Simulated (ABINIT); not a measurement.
## TlBr (Pm-3m): G0W0 in ABINIT against the plane-wave cutoff

How does the gap of TlBr (Pm-3m) converge in the plane-wave cutoff?

Program: ABINIT 10.8.3. Level of theory: PBE and many-body steps on it, plane waves. Results are calculated unless marked as measured.

This is a report of a sequence of runs, with most program output left out.

## 1. The structure

Symmetry: Pm-3m, No. 221, cubic system. Conventional cell: a = 3.980 Å, b = 3.980 Å, c = 3.980 Å, α = 90.00°, β = 90.00°, γ = 90.00°. Nearest to Tl lie 8 Br at 3.45 Å. Br has 8 Tl at 3.45 Å nearest. Farther neighbours and most contacts between anions are not listed.

As a file:

```cif
data_structure
_symmetry_space_group_name_H-M 'P 1'
_symmetry_Int_Tables_number 1
_cell_length_a 3.9800
_cell_length_b 3.9800
_cell_length_c 3.9800
_cell_angle_alpha 90.000
_cell_angle_beta 90.000
_cell_angle_gamma 90.000
_cell_volume 63.04
loop_
_atom_site_label
_atom_site_type_symbol
_atom_site_fract_x
_atom_site_fract_y
_atom_site_fract_z
_atom_site_occupancy
Tl1 Tl 0.00000 0.00000 0.00000 1
Br2 Br 0.50000 0.50000 0.50000 1
```

The cell and positions come from the Crystallography Open Database and are kept as given unless a step says otherwise. Spin-orbit coupling is left out unless a step names it.

## 2. Empty states on the mesh, 4×4×4 mesh, 583 bands

This step: ABINIT 10.8.3; DFT, PBE, plane waves, norm-conserving pseudopotentials.

The sums over transitions need many empty states on a uniform mesh; this step solves for them.

run.abi reads:

```
acell 3*1.0 Angstrom
rprim 
  3.980000000000 0.000000000000 0.000000000000
  0.000000000000 3.980000000000 0.000000000000
  0.000000000000 0.000000000000 3.980000000000
ntypat 2
znucl 81 35
natom 2
typat 1 2
xred 
  0.000000000000 0.000000000000 0.000000000000
  0.500000000000 0.500000000000 0.500000000000
pp_dirpath "pseudos"
pseudos "Tl.upf, Br.upf"
ecut 27
ngkpt 4 4 4
nshiftk 1
shiftk 0 0 0
kptopt 1
chksymbreak 0
irdden 1
istwfk *1
nband 583
prtvol 0
optdriver 6
gwr_task "HDIAGO"
paral_kgb 0
occopt 1
indata_prefix "in"
outdata_prefix "out"
tmpdata_prefix "tmp"
```

On the command line:

```bash
$ OMP_NUM_THREADS=1 mpirun -n 4 abinit run.abi > log
```

Elapsed: 35 s, on 4 MPI ranks of AMD EPYC 7R13 (Zen 3), shared host; peak memory 2.1 GiB.

This step gave:

| Property | Result |
| --- | --- |
| gap | 1.863 eV |
| k of the valence top | 0.5, 0, 0 |
| k of the conduction bottom | 0.5, 0, 0 |
| least direct gap | 1.863 eV |
| k points computed | 10 |
| lowest point of the top converged band, above the valence top | 238.5388 eV |

On this mesh the gap is 1.863 eV.

The density comes from a self-consistent run that is not shown.

## 3. Empty states on the mesh, 4×4×4 mesh, 161 bands

Changes to run.abi since step 2:

```diff
@@ -14,3 +14,3 @@
 pseudos "Tl.upf, Br.upf"
-ecut 27
+ecut 16
 ngkpt 4 4 4
@@ -22,3 +22,3 @@
 istwfk *1
-nband 583
+nband 161
 prtvol 0
```

Run time: 5.8 s. Hardware: 4 MPI ranks; peak memory 0.66 GiB.

This step gave:

```
gap                                                           : 1.858 eV
k of the valence top                                          : 0.5, 0, 0
k of the conduction bottom                                    : 0.5, 0, 0
least direct gap                                              : 1.858 eV
k points computed                                             : 10
lowest point of the top converged band, above the valence top : 91.9160 eV
```

On this mesh the gap is 1.858 eV.

## 4. Empty states on the mesh, 4×4×4 mesh, 161 bands

Changes to run.abi since step 3:

```diff
@@ -14,3 +14,3 @@
 pseudos "Tl.upf, Br.upf"
-ecut 16
+ecut 22
 ngkpt 4 4 4
```

It took 13 s on 4 MPI ranks; peak memory 1.1 GiB.

This step gave:

```yaml
gap: 1.861 eV
k_of_the_valence_top: 0.5, 0, 0
k_of_the_conduction_bottom: 0.5, 0, 0
least_direct_gap: 1.861 eV
k_points_computed: 10
lowest_point_of_the_top_converged_band_above_the_valence_top: 91.7257 eV
```

On this mesh the gap is 1.861 eV.

## 5. Empty states on the mesh, 4×4×4 mesh, 161 bands

Changes to run.abi since step 4:

```diff
@@ -14,3 +14,3 @@
 pseudos "Tl.upf, Br.upf"
-ecut 22
+ecut 34
 ngkpt 4 4 4
```

It took 73 s on 4 MPI ranks; peak memory 3.8 GiB.

Numbers from this step:

```
gap                                                           : 1.864 eV
k of the valence top                                          : 0.5, 0, 0
k of the conduction bottom                                    : 0.5, 0, 0
least direct gap                                              : 1.864 eV
k points computed                                             : 10
lowest point of the top converged band, above the valence top : 91.6982 eV
```

On this mesh the gap is 1.864 eV.

## 6. Screening, 4×4×4 mesh, 153 bands, screening to 195.9 eV

The RPA dielectric matrix is built and inverted for each q.

This step: RPA screening on PBE, plane waves, norm-conserving pseudopotentials.

Changes to run.abi since step 5:

```diff
@@ -14,3 +14,3 @@
 pseudos "Tl.upf, Br.upf"
-ecut 34
+ecut 16
 ngkpt 4 4 4
@@ -20,10 +20,11 @@
 chksymbreak 0
-irdden 1
 istwfk *1
-nband 161
-prtvol 0
-optdriver 6
-gwr_task "HDIAGO"
-paral_kgb 0
 occopt 1
+irdwfk 1
+optdriver 3
+nband 153
+ecuteps 7.2
+inclvkb 2
+awtr 1
+symchi 1
 indata_prefix "in"
```

It took 32 s on 4 MPI ranks; peak memory 0.8 GiB; 2.1 min of CPU time.

This step gave:

- ε∞ with local fields, on this mesh, along the program's q direction: 6.553
- the same without local fields: 7.733
- plasma frequency: 20.91 eV
- plane waves in the screening matrix: 389

Local fields lower ε∞ by 15 %. On a Γ-centred mesh this coarse the value itself is usually too large, while a short band sum pulls it down.

## 7. 16 Ha

This step: G0W0 on PBE, plane waves, norm-conserving pseudopotentials.

Changes to run.abi since step 6:

```diff
@@ -23,8 +23,17 @@
 irdwfk 1
-optdriver 3
+optdriver 4
 nband 153
+gwcalctyp 0
+ecutsigx 16
+symsigma 1
+nkptgw 2
+kptgw 
+  0.5000000000 0.0000000000 0.0000000000
+  0.0000000000 0.0000000000 0.0000000000
+bdgw 
+  8 13
+  8 12
 ecuteps 7.2
-inclvkb 2
-awtr 1
-symchi 1
+irdscr 1
+ppmodel 1
 indata_prefix "in"
```

Wall time 39 s (4 MPI ranks); peak memory 1.1 GiB; 2.6 min of CPU time.

Numbers from this step:

* G0W0 gap on the points computed: 2.833 eV
* starting gap on the mesh: 1.858 eV
* k of the valence top: 0.5, 0, 0
* k of the conduction bottom: 0.5, 0, 0
* Z at the valence top: 0.794
* Z at the conduction bottom: 0.822
* least direct G0W0 gap on the computed points: 2.833 eV

## 8. Screening, 4×4×4 mesh, 153 bands, screening to 195.9 eV

This step: RPA screening on PBE, plane waves, norm-conserving pseudopotentials.

Changes to run.abi since step 7:

```diff
@@ -14,3 +14,3 @@
 pseudos "Tl.upf, Br.upf"
-ecut 16
+ecut 22
 ngkpt 4 4 4
@@ -23,17 +23,8 @@
 irdwfk 1
-optdriver 4
+optdriver 3
 nband 153
-gwcalctyp 0
-ecutsigx 16
-symsigma 1
-nkptgw 2
-kptgw 
-  0.5000000000 0.0000000000 0.0000000000
-  0.0000000000 0.0000000000 0.0000000000
-bdgw 
-  8 13
-  8 12
 ecuteps 7.2
-irdscr 1
-ppmodel 1
+inclvkb 2
+awtr 1
+symchi 1
 indata_prefix "in"
```

Elapsed: 29 s, on 4 MPI ranks; peak memory 0.89 GiB.

Numbers from this step:

```
ε∞ with local fields, on this mesh, along the program's q direction : 6.533
the same without local fields                                       : 7.711
plasma frequency                                                    : 20.91 eV
plane waves in the screening matrix                                 : 389
```

## 9. 22 Ha

The self-energy is evaluated for the states that the input lists, and the levels follow from it, in one-shot runs by the linearised quasiparticle equation.

This step: G0W0 on PBE, plane waves, norm-conserving pseudopotentials.

Changes to run.abi since step 8:

```diff
@@ -23,8 +23,17 @@
 irdwfk 1
-optdriver 3
+optdriver 4
 nband 153
+gwcalctyp 0
+ecutsigx 22
+symsigma 1
+nkptgw 2
+kptgw 
+  0.5000000000 0.0000000000 0.0000000000
+  0.0000000000 0.0000000000 0.0000000000
+bdgw 
+  8 13
+  8 12
 ecuteps 7.2
-inclvkb 2
-awtr 1
-symchi 1
+irdscr 1
+ppmodel 1
 indata_prefix "in"
```

Wall time 39 s (4 MPI ranks); peak memory 1.1 GiB.

This step gave:

* G0W0 gap on the points computed: 2.826 eV
* starting gap on the mesh: 1.861 eV
* k of the valence top: 0.5, 0, 0
* k of the conduction bottom: 0.5, 0, 0
* Z at the valence top: 0.794
* Z at the conduction bottom: 0.822
* least direct G0W0 gap on the computed points: 2.826 eV

The gap on the mesh goes from 1.86 eV to 2.83 eV, a correction of +0.97 eV.

## 10. Screening, 4×4×4 mesh, 153 bands, screening to 195.9 eV

This step: RPA screening on PBE, plane waves, norm-conserving pseudopotentials.

Changes to run.abi since step 9:

```diff
@@ -14,3 +14,3 @@
 pseudos "Tl.upf, Br.upf"
-ecut 22
+ecut 27
 ngkpt 4 4 4
@@ -23,17 +23,8 @@
 irdwfk 1
-optdriver 4
+optdriver 3
 nband 153
-gwcalctyp 0
-ecutsigx 22
-symsigma 1
-nkptgw 2
-kptgw 
-  0.5000000000 0.0000000000 0.0000000000
-  0.0000000000 0.0000000000 0.0000000000
-bdgw 
-  8 13
-  8 12
 ecuteps 7.2
-irdscr 1
-ppmodel 1
+inclvkb 2
+awtr 1
+symchi 1
 indata_prefix "in"
```

The job ended after 40 s (4 MPI ranks; peak memory 1 GiB; 2.6 min of CPU time).

This step gave:

```yaml
eps_infinity_with_local_fields_on_this_mesh_along_the_program_s_q_direction: 6.528
the_same_without_local_fields: 7.705
plasma_frequency: 20.91 eV
plane_waves_in_the_screening_matrix: 389
```

## 11. 27 Ha

This step: G0W0 on PBE, plane waves, norm-conserving pseudopotentials.

Changes to run.abi since step 10:

```diff
@@ -23,8 +23,17 @@
 irdwfk 1
-optdriver 3
+optdriver 4
 nband 153
+gwcalctyp 0
+ecutsigx 27
+symsigma 1
+nkptgw 2
+kptgw 
+  0.5000000000 0.0000000000 0.0000000000
+  0.0000000000 0.0000000000 0.0000000000
+bdgw 
+  8 13
+  8 12
 ecuteps 7.2
-inclvkb 2
-awtr 1
-symchi 1
+irdscr 1
+ppmodel 1
 indata_prefix "in"
```

Run time: 40 s. Hardware: 4 MPI ranks; peak memory 1.3 GiB; 2.6 min of CPU time.

Numbers from this step:

```yaml
g0w0_gap_on_the_points_computed: 2.83 eV
starting_gap_on_the_mesh: 1.863 eV
k_of_the_valence_top: 0.5, 0, 0
k_of_the_conduction_bottom: 0.5, 0, 0
least_direct_g0w0_gap_on_the_computed_points: 2.83 eV
```

Against the run before, the gap moves by +0.004 eV.

## 12. Screening, 4×4×4 mesh, 153 bands, screening to 195.9 eV

This step: RPA screening on PBE, plane waves, norm-conserving pseudopotentials.

Changes to run.abi since step 11:

```diff
@@ -14,3 +14,3 @@
 pseudos "Tl.upf, Br.upf"
-ecut 27
+ecut 34
 ngkpt 4 4 4
@@ -23,17 +23,8 @@
 irdwfk 1
-optdriver 4
+optdriver 3
 nband 153
-gwcalctyp 0
-ecutsigx 27
-symsigma 1
-nkptgw 2
-kptgw 
-  0.5000000000 0.0000000000 0.0000000000
-  0.0000000000 0.0000000000 0.0000000000
-bdgw 
-  8 13
-  8 12
 ecuteps 7.2
-irdscr 1
-ppmodel 1
+inclvkb 2
+awtr 1
+symchi 1
 indata_prefix "in"
```

It took 44 s on 4 MPI ranks; peak memory 1.3 GiB; 2.9 min of CPU time.

This step gave:

* ε∞ with local fields, on this mesh, along the program's q direction: 6.527
* the same without local fields: 7.704
* plasma frequency: 20.91 eV
* plane waves in the screening matrix: 389

## 13. 34 Ha

This step: G0W0 on PBE, plane waves, norm-conserving pseudopotentials.

Changes to run.abi since step 12:

```diff
@@ -23,8 +23,17 @@
 irdwfk 1
-optdriver 3
+optdriver 4
 nband 153
+gwcalctyp 0
+ecutsigx 34
+symsigma 1
+nkptgw 2
+kptgw 
+  0.5000000000 0.0000000000 0.0000000000
+  0.0000000000 0.0000000000 0.0000000000
+bdgw 
+  8 13
+  8 12
 ecuteps 7.2
-inclvkb 2
-awtr 1
-symchi 1
+irdscr 1
+ppmodel 1
 indata_prefix "in"
```

Run time: 40 s. Hardware: 4 MPI ranks; peak memory 1.5 GiB.

Numbers from this step:

```yaml
g0w0_gap_on_the_points_computed: 2.83 eV
starting_gap_on_the_mesh: 1.864 eV
k_of_the_valence_top: 0.5, 0, 0
k_of_the_conduction_bottom: 0.5, 0, 0
least_direct_g0w0_gap_on_the_computed_points: 2.83 eV
```

Against the run before, the gap moves by +0.000 eV.

## 14. The runs together

Times are wall times on 4 MPI ranks of AMD EPYC 7R13 (Zen 3), shared host, good to a factor of about two. A run's time includes the screening step that it read.

```csv
run,mesh,bands,screening cutoff (eV),DFT gap (eV),gap on the mesh (eV),direct (eV),ε∞ used,time
16 Ha,4×4×4,153,195.9,1.858,2.833,2.833,6.55,71 s
22 Ha,4×4×4,153,195.9,1.861,2.826,2.826,6.53,68 s
27 Ha,4×4×4,153,195.9,1.863,2.830,2.830,6.53,80 s
34 Ha,4×4×4,153,195.9,1.864,2.830,2.830,6.53,84 s
```

## 15. Summary of results

```yaml
16_ha: 2.833 eV
22_ha: 2.826 eV
27_ha: 2.830 eV
34_ha: 2.830 eV
known_limits: not at the basis limit; exchange with frozen shells missing; no spin-orbit coupling; coarse k mesh
```

**Reading.** The setting moved: plane-wave cutoff. From 16 Ha to 34 Ha the gap moves by −0.003 eV. It holds to 0.03 eV from 16 Ha on. Bands and screening cutoff are coupled, so a series along one setting does not show full convergence. Bands and cutoff are finite, so the gap is not at the basis limit. The miss can reach some tenths of an eV and take either sign; the mesh is an error of its own. In the G0W0 runs levels were corrected at 2 k points alone, so a gap called «on the mesh» is the least over those, and an edge elsewhere would be missed. The 4×4×4 mesh is coarse for this cell, which bears on the long-range parts of exchange and screening. Where an edge is built on 6p states of lead, bismuth or thallium, scalar-relativistic gaps usually stand too wide, by a few tenths to over one eV. The norm-conserving file of at least one element keeps a d shell over frozen s and p shells of the same row. Exchange with those shells is missing from the self-energy, an error of 0.3 to 0.9 eV in cases checked, whose sign depends on which edge lies on those atoms. The many-body steps are scalar-relativistic: spin-orbit coupling is not in them.

[Paths, hosts, dates, memory and timing lines, banners, echoed tables and standing remarks are left out of the program output.]

[Logs are printed without paths, hosts, clocks, repeated set-up lines and the standing remarks that a program may print on its own settings, such as how far it seeks lower states.]

[Runs of the session that timed out or met a known fault of the program may be left out.]

[Hosts, paths, dates, database ids (printed as entryN), source tags and the programs' standing remarks are cut or masked in the printed files.]

[G0W0 gaps are taken among the corrected bands and points alone; a level outside them can change the order at an edge.]

[Where the unnamed code stands beside ABINIT at settings called matched, ABINIT's density can come from a denser mesh and the files from another edition; pairs whose starting gaps differed by over 0.03 eV were left out, so agreement reads better than it is.]
